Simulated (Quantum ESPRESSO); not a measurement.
Records of electronic-structure calculations.

## CdS (Greenockite): zone-centre phonons

The structure is hexagonal, space group P6_3mc (No. 186). The conventional cell has a = 4.129 Å, b = 4.129 Å, c = 6.716 Å, α = 90.00°, β = 90.00°, γ = 120.00°. Nearest to Cd lie 4 S at 2.52 to 2.53 Å. Nearest to S lie 4 Cd at 2.52 to 2.53 Å. Farther neighbours and most contacts between anions are not listed.

```
method                                                                                  : DFT PBEsol, scalar-relativistic, plane waves, GBRV ultrasoft pseudopotentials
program                                                                                 : Quantum ESPRESSO 7.5
settings of one run                                                                     : cutoff 40 Ry, 6×6×4 k-mesh, fixed occupations, response threshold 1.00e-18, field response on, q point (0, 0, 0)
notes                                                                                   : The database entry behind the starting cell differs from later determinations by our own check (about 0.35 % long). The field response is not converged in its k mesh. ε∞, the Born charges and what follows from them are probably not converged in the k mesh. These are harmonic frequencies at zero temperature: anharmonic shifts and linewidths and thermal expansion are left out.
space group after relaxation                                                            : P6_3mc
volume per atom                                                                         : 24.8 Å³
gap on the k-mesh                                                                       : 1.05 eV
highest optical zone-centre mode (no LO-TO term)                                        : 296.7 cm⁻¹
lowest optical zone-centre mode                                                         : 41.3 cm⁻¹
highest mode moved by the LO-TO term (probably not converged in the k mesh)             : 283.7 cm⁻¹
mean high-frequency dielectric constant (probably not converged in the k mesh)          : 7.38
largest Born charge in size (third of the trace) (probably not converged in the k mesh) : 2.23 e
mean static dielectric constant (probably not converged in the k mesh)                  : 10.9
imaginary optical modes at the zone centre (no q mesh in this session)                  : none
```

At the PBEsol level the optical modes of CdS (Greenockite) at the zone centre (no LO-TO term) run from 41 to 297 cm⁻¹. Along the directions run, the highest mode that the macroscopic field moves lies at 284 cm⁻¹.

Wall times in the study that this comes from, which may hold more runs than are used here (PBEsol, CdS, 4 atoms, k-mesh 6×6×4), on shared hosts:

| program | run | cutoff | hardware | runs | wall time |
| --- | --- | --- | --- | --- | --- |
| Quantum ESPRESSO's pw.x | SCF | 40 Ry | 4 MPI ranks of Arm Neoverse V2 | 4 | 8.3 to 25 s each |
| Quantum ESPRESSO's pw.x | cell relaxation | 48 Ry | 4 MPI ranks of Arm Neoverse V2 | 1 | 2.5 min |
| Quantum ESPRESSO's ph.x | phonons by linear response | 40 Ry | 4 MPI ranks of Arm Neoverse V2 | 1 | 6.6 min |
| Quantum ESPRESSO's dynmat.x | zone-centre modes, IR and Raman | 40 Ry | 1 thread of Arm Neoverse V2 | 2 | 0.49 to 0.5 s each |

Each time is that of one step. Some steps read the files of earlier runs, which need not all be listed here.

[Host names and launcher messages were left out of these logs when they were recorded.]

[Logs are printed without paths, hosts, clocks, repeated set-up lines and the standing remarks that a program may print on its own settings, such as how far it seeks lower states.]

[Hosts, paths, dates, database ids (printed as entryN), source tags and the programs' standing remarks are cut or masked in the printed files.]
